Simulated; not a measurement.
**Preparing Na2MoO4 (Fd-3m) as a host crystal**

Aim: the runs on the perfect crystal Na2MoO4 (Fd-3m) that a defect calculation needs first.

Method: plane-wave PAW DFT, PBEsol; single point of the host's primitive cell on a dense mesh, in the first sound run; inputs show where later runs differ.

### 1. The structure

Symmetry: Fd-3m, No. 227, cubic system. The conventional cell has a = 9.086 Å, b = 9.086 Å, c = 9.086 Å, α = 90.00°, β = 90.00°, γ = 90.00°. Na has 6 O at 2.39 Å nearest. Nearest to Mo lie 4 O at 1.77 Å. Nearest to O lie 1 Mo at 1.77 Å and 3 Na at 2.39 Å. Farther neighbours and most contacts between anions are not listed.

### 2. Primitive cell on a dense mesh

A dense mesh gives the host's converged energy, against which the supercell's sampling is tested.

dense/input.yaml reads:

```yaml
crystal:
  lattice:
    - [0.0, 4.5428651918, 4.5428651918]
    - [4.5428651918, 0.0, 4.5428651918]
    - [4.5428651918, 4.5428651918, 0.0]
  atoms:
    - { symbol: Na, position: [0.125, 0.125, 0.125] }
    - { symbol: Na, position: [0.625, 0.125, 0.125] }
    - { symbol: Na, position: [0.125, 0.125, 0.625] }
    - { symbol: Na, position: [0.125, 0.625, 0.125] }
    - { symbol: Mo, position: [0.5, 0.5, 0.5] }
    - { symbol: Mo, position: [0.75, 0.75, 0.75] }
    - { symbol: O, position: [0.8627575885, 0.8627575885, 0.8627575885] }
    - { symbol: O, position: [0.8382727655, 0.3872424115, 0.3872424115] }
    - { symbol: O, position: [0.3872424115, 0.3872424115, 0.8382727655] }
    - { symbol: O, position: [0.3872424115, 0.8382727655, 0.3872424115] }
    - { symbol: O, position: [0.8627575885, 0.8627575885, 0.4117272345] }
    - { symbol: O, position: [0.8627575885, 0.4117272345, 0.8627575885] }
    - { symbol: O, position: [0.3872424115, 0.3872424115, 0.3872424115] }
    - { symbol: O, position: [0.4117272345, 0.8627575885, 0.8627575885] }
basis:
  ecutwfc: 420
  xc_grid: 2
hamiltonian:
  xc: pbesol
kpoints:
  mp_grid: { grid: [5, 5, 5] }
scf:
  occupations: { method: fermi_dirac, width: 0.01 }
  max_iter: 80
```

Started as:

```bash
$ dft run input.yaml --threads 4 --pin off --max-ram 7536MiB --backend cpu --events-out ev --progress --plain --runs-dir out
```

Numbers of over 12 decimals in the logs are rounded to 6 here.

Output:

```text
Engine: dft, aarch64-unknown-linux-gnu
Pseudopotentials: kind: paw
Pseudopotential: Na, paw, valence charge 9, recommended cutoff 420 eV (normal), Na.paw
Pseudopotential: Mo, paw, valence charge 14, recommended cutoff 420 eV (normal), Mo.paw
Pseudopotential: O, paw, valence charge 6, recommended cutoff 420 eV (normal), O.paw
Functional definition: PBEsol
  exchange = pbesol_x
  correlation = pbesol_c
Crystal: 14 atoms, lattice volume = 187.508 Å³
Basis set: ecut = 420 eV, 3695 PW (Γ), exchange–correlation on 90×90×90 points (8 copies of the dense FFT grid, shifted against one another)
Bands: 70, of which v1, the nominal top of the filled ones, is band 56 counted from 1 (55 counted from 0)
Symmetry: 48 space group operations
Space group: Fd-3m (ITA 227), of the structure as read, at distance tolerance 5.7e-5 Å
k-points: 10 of 125
Non-local potential: Na, projectors of the file, l = 0: 3, l = 1: 2, l = 2: 1
Non-local potential: Mo, projectors of the file, l = 0: 3, l = 1: 2, l = 2: 2, l = 3: 1
Non-local potential: O, projectors of the file, l = 0: 2, l = 1: 2, l = 2: 1
PAW form: soft (Blöchl's): semilocal exchange-correlation on the pseudo side does not see the compensation charge
PAW frozen core: Na, regenerated for the run's functional, and the local potential with it (the file was generated under x = pbe(κ = 0.804, μ = 0.219515), c = pbe(β = 0.066725))
PAW frozen core: Mo, regenerated for the run's functional, and the local potential with it (the file was generated under x = pbe(κ = 0.804, μ = 0.219515), c = pbe(β = 0.066725))
PAW frozen core: O, regenerated for the run's functional, and the local potential with it (the file was generated under x = pbe(κ = 0.804, μ = 0.219515), c = pbe(β = 0.066725))
PAW one-centre angular grid: Na, 110 points (default); XC on 64 Gauss nodes
PAW one-centre angular grid: Mo, 590 points (default); XC on 64 Gauss nodes
PAW one-centre angular grid: O, 110 points (default); XC on 64 Gauss nodes
Initial density: superposition of atomic densities (neutral atoms: chi_scale 0, normalization atom), corrected by the library's trained network
Initial wavefunctions: pseudopotential atomic-orbital guess
Functional: x = pbesol(κ = 0.804, μ = 0.123457), c = pbesol(β = 0.046)
SCF iter   1: F=—  HF=-20193.938488 eV  |F-HF|=—  |Δ(HF+E_count)|=         —  Δρ=1.43e-2  dr2=3.85e-1  ethr=1.77e-3  ⟨swp⟩=6.0  Hψ=2489  notcnv=0  defer=16
preconditioner: auto → Resta (q_TF=auto, 2.504 Å⁻¹)  ε∞=3.6  [insulator: Δε(μ)=4.292 eV  Ē_g=15.748 eV  σ=0.010 eV  W_gap=1.00  n_scr=58 (ndim 8)  ℏωp=25.4 eV  f_vac=0.051  D(μ)=0.00/eV (n_scr^D=0)  ε∞_Penn≈3.6]
SCF iter   2: F=—  HF=-20193.887604 eV  |F-HF|=—  |Δ(HF+E_count)|=   5.09e-2  Δρ=7.68e-3  dr2=1.38e-1  ethr=3.44e-4  ⟨swp⟩=2.0  Hψ=1140  notcnv=0  defer=92
SCF iter   3: F=—  HF=-20193.863421 eV  |F-HF|=—  |Δ(HF+E_count)|=   2.42e-2  Δρ=1.33e-3  dr2=2.94e-3  ethr=1.23e-4  ⟨swp⟩=2.0  Hψ=891  notcnv=0  defer=52
automatic band count: iteration 3 solves 66 bands in place of 70: the levels show a gap, and the empty bands left out lie too high to hold charge; the band table lists the bands solved (type scf.n_extra_bands for more)
SCF iter   4: F=—  HF=-20193.862869 eV  |F-HF|=—  |Δ(HF+E_count)|=   5.52e-4  Δρ=3.49e-4  dr2=2.14e-4  ethr=2.62e-6  ⟨swp⟩=2.1  Hψ=1154  notcnv=0  defer=42
automatic band count: iteration 4 solves 65 bands in place of 66: the levels show a gap, and the empty bands left out lie too high to hold charge; the band table lists the bands solved (type scf.n_extra_bands for more)
SCF iter   5: F=—  HF=-20193.862872 eV  |F-HF|=—  |Δ(HF+E_count)|=   2.27e-6  Δρ=1.04e-4  dr2=1.71e-5  ethr=1.91e-7  ⟨swp⟩=2.0  Hψ=848  notcnv=0  defer=42
SCF iter   6: F=—  HF=-20193.863065 eV  |F-HF|=—  |Δ(HF+E_count)|=   1.93e-4  Δρ=3.23e-5  dr2=1.56e-6  ethr=1.52e-8  ⟨swp⟩=2.0  Hψ=1148  notcnv=0  defer=42
SCF iter   7: F=-20193.863066 eV  HF=-20193.863066 eV  |F-HF|=3.48e-8  |Δ(HF+E_count)|=   9.34e-7  Δρ=8.05e-6  dr2=1.17e-7  ethr=1.67e-10  ⟨swp⟩=3.0  Hψ=1496  notcnv=0
SCF 1 converged in 7 iterations: F = -20193.863066 eV  dr2 = 1.17e-7
  greatest PAW one-centre occupation: 0.999 electrons in one spin orbital (limit 2), on the Na atom at site 1 (counted from 0), in its partial waves of l = 0
SCF converged after 7 iterations
Free energy (F): -20193.863066 eV
Harris-Foulkes:  -20193.863066 eV  (|F-HF|=3.48e-8)
Internal energy: -20193.863066 eV  (E = F + TS)
E sigma→0 (E₀):  -20193.863066 eV
Fermi energy:    6.388773 eV
--- Per-component energies (eV) ---
  E_band       = -1387.831403
  E_kinetic    = 2755.402652
  E_local      = -10432.901225  (includes V_loc(G=0)·N_el)
  E_nonlocal   = 1135.655708
  E_hartree    = 3639.902080
  E_xc         = -1097.731489
  E_vxc        = -1398.331761  (∫ρ·V_xc dr)
  E_paw        = -8516.895500  (= ΣΔE_a)
  E_vpaw       = -727.479823  (= ΣTr[D̂ρ^β])
  E_aug_tail   = 0.020194  (compensation charges beyond the density's cutoff)
  E_ewald      = -7678.235161
  E_core_change = 0.919677  (= ΣΔE_core)
  E_smearing   = -0.000000  (= −TS)
  E_closure    = 0.000000  (closes the sum)
  Σ components = -20193.863066   (vs F -20193.863066, Δ=0.00e0)
```

Elapsed: 4.2 s, on 4 threads of Arm Neoverse V2, shared host; peak memory 0.66 GiB.

Reading the cycles: dr2 is the Hartree energy of the density residual (eV), the measure of convergence; HF is the Harris–Foulkes estimate of the energy, which meets the free energy F at convergence.

### 3. Self-consistent run

This step: plane-wave PAW DFT, PBEsol; single point of the defect-free supercell, a test of its k-points.

System of this step: Na2MoO4 (Fd-3m). The cell holds 56 atoms: 16 Na, 8 Mo and 32 O. Cell: a = 9.086 Å, b = 9.086 Å, c = 9.086 Å, α = 90.0°, β = 90.0°, γ = 90.0°.

pristine.sampling/input.yaml reads:

```yaml
crystal:
  lattice:
    - [9.0857303837, 0.0, 0.0]
    - [0.0, 9.0857303837, 0.0]
    - [0.0, 0.0, 9.0857303837]
  atoms:
    - { symbol: Na, position: [0.125, 0.125, 0.125] }
    - { symbol: Na, position: [0.125, 0.625, 0.625] }
    - { symbol: Na, position: [0.625, 0.125, 0.625] }
    - { symbol: Na, position: [0.625, 0.625, 0.125] }
    - { symbol: Na, position: [0.125, 0.375, 0.375] }
    - { symbol: Na, position: [0.125, 0.875, 0.875] }
    - { symbol: Na, position: [0.625, 0.375, 0.875] }
    - { symbol: Na, position: [0.625, 0.875, 0.375] }
    - { symbol: Na, position: [0.375, 0.375, 0.125] }
    - { symbol: Na, position: [0.375, 0.875, 0.625] }
    - { symbol: Na, position: [0.875, 0.375, 0.625] }
    - { symbol: Na, position: [0.875, 0.875, 0.125] }
    - { symbol: Na, position: [0.375, 0.125, 0.375] }
    - { symbol: Na, position: [0.375, 0.625, 0.875] }
    - { symbol: Na, position: [0.875, 0.125, 0.875] }
    - { symbol: Na, position: [0.875, 0.625, 0.375] }
    - { symbol: Mo, position: [0.0, 0.0, 0.5] }
    - { symbol: Mo, position: [0.0, 0.5, 0.0] }
    - { symbol: Mo, position: [0.5, 0.0, 0.0] }
    - { symbol: Mo, position: [0.5, 0.5, 0.5] }
    - { symbol: Mo, position: [0.25, 0.25, 0.75] }
    - { symbol: Mo, position: [0.25, 0.75, 0.25] }
    - { symbol: Mo, position: [0.75, 0.25, 0.25] }
    - { symbol: Mo, position: [0.75, 0.75, 0.75] }
    - { symbol: O, position: [0.3627575885, 0.3627575885, 0.8627575885] }
    - { symbol: O, position: [0.3627575885, 0.8627575885, 0.3627575885] }
    - { symbol: O, position: [0.8627575885, 0.3627575885, 0.3627575885] }
    - { symbol: O, position: [0.8627575885, 0.8627575885, 0.8627575885] }
    - { symbol: O, position: [0.3872424115, 0.1127575885, 0.1127575885] }
    - { symbol: O, position: [0.3872424115, 0.6127575885, 0.6127575885] }
    - { symbol: O, position: [0.8872424115, 0.1127575885, 0.6127575885] }
    - { symbol: O, position: [0.8872424115, 0.6127575885, 0.1127575885] }
    - { symbol: O, position: [0.1127575885, 0.1127575885, 0.3872424115] }
    - { symbol: O, position: [0.1127575885, 0.6127575885, 0.8872424115] }
    - { symbol: O, position: [0.6127575885, 0.1127575885, 0.8872424115] }
    - { symbol: O, position: [0.6127575885, 0.6127575885, 0.3872424115] }
    - { symbol: O, position: [0.1127575885, 0.3872424115, 0.1127575885] }
    - { symbol: O, position: [0.1127575885, 0.8872424115, 0.6127575885] }
    - { symbol: O, position: [0.6127575885, 0.3872424115, 0.6127575885] }
    - { symbol: O, position: [0.6127575885, 0.8872424115, 0.1127575885] }
    - { symbol: O, position: [0.1372424115, 0.1372424115, 0.8627575885] }
    - { symbol: O, position: [0.1372424115, 0.6372424115, 0.3627575885] }
    - { symbol: O, position: [0.6372424115, 0.1372424115, 0.3627575885] }
    - { symbol: O, position: [0.6372424115, 0.6372424115, 0.8627575885] }
    - { symbol: O, position: [0.1372424115, 0.3627575885, 0.6372424115] }
    - { symbol: O, position: [0.1372424115, 0.8627575885, 0.1372424115] }
    - { symbol: O, position: [0.6372424115, 0.3627575885, 0.1372424115] }
    - { symbol: O, position: [0.6372424115, 0.8627575885, 0.6372424115] }
    - { symbol: O, position: [0.3872424115, 0.3872424115, 0.3872424115] }
    - { symbol: O, position: [0.3872424115, 0.8872424115, 0.8872424115] }
    - { symbol: O, position: [0.8872424115, 0.3872424115, 0.8872424115] }
    - { symbol: O, position: [0.8872424115, 0.8872424115, 0.3872424115] }
    - { symbol: O, position: [0.3627575885, 0.1372424115, 0.6372424115] }
    - { symbol: O, position: [0.3627575885, 0.6372424115, 0.1372424115] }
    - { symbol: O, position: [0.8627575885, 0.1372424115, 0.1372424115] }
    - { symbol: O, position: [0.8627575885, 0.6372424115, 0.6372424115] }
basis:
  ecutwfc: 420
  xc_grid: 2
hamiltonian:
  xc: pbesol
kpoints:
  mp_grid: { grid: [1, 1, 1] }
scf:
  occupations: { method: fermi_dirac, width: 0.01 }
  max_iter: 80
```

Output:

```text
[...]
Crystal: 56 atoms, lattice volume = 750.032 Å³
Basis set: ecut = 420 eV, 14771 PW (Γ), exchange–correlation on 128×128×128 points (8 copies of the dense FFT grid, shifted against one another)
Bands: 280, of which v1, the nominal top of the filled ones, is band 224 counted from 1 (223 counted from 0)
Symmetry: 192 space group operations
[...]
k-points: 1
[...]
SCF iter   1: F=—  HF=-80775.587564 eV  |F-HF|=—  |Δ(HF+E_count)|=         —  Δρ=1.39e-2  dr2=1.46e0  ethr=1.77e-3  ⟨swp⟩=6.0  Hψ=935  notcnv=0  defer=24
[...]
SCF iter   8: F=-80775.309109 eV  HF=-80775.309109 eV  |F-HF|=6.45e-9  |Δ(HF+E_count)|=   2.60e-7  Δρ=3.16e-6  dr2=7.52e-8  ethr=1.67e-10  ⟨swp⟩=2.0  Hψ=480  notcnv=0
SCF 1 converged in 8 iterations: F = -80775.309109 eV  dr2 = 7.52e-8
[...]
SCF converged after 8 iterations
Free energy (F): -80775.309109 eV
[...]
Internal energy: -80775.309109 eV  (E = F + TS)
E sigma→0 (E₀):  -80775.309109 eV
Fermi energy:    6.406482 eV
[...]
```

Elapsed: 3.1 s, on 4 threads; peak memory 0.91 GiB; 11 s of CPU time.

Numbers from this step:

```
energy over dense mesh : 0.002556 eV/atom
```

(Part 1 of 3 ends here.)

[Logs are printed without paths, hosts, clocks, repeated set-up lines and the standing remarks that a program may print on its own settings, such as how far it seeks lower states.]

[Hosts, paths, dates, database ids (printed as entryN), source tags and the programs' standing remarks are cut or masked in the printed files.]

[Runs of the host that timed out are not shown.]

[For some hosts the program warned that the k-mesh of the response run may be too coarse for force constants and the static dielectric constant; such warnings are not always shown.]
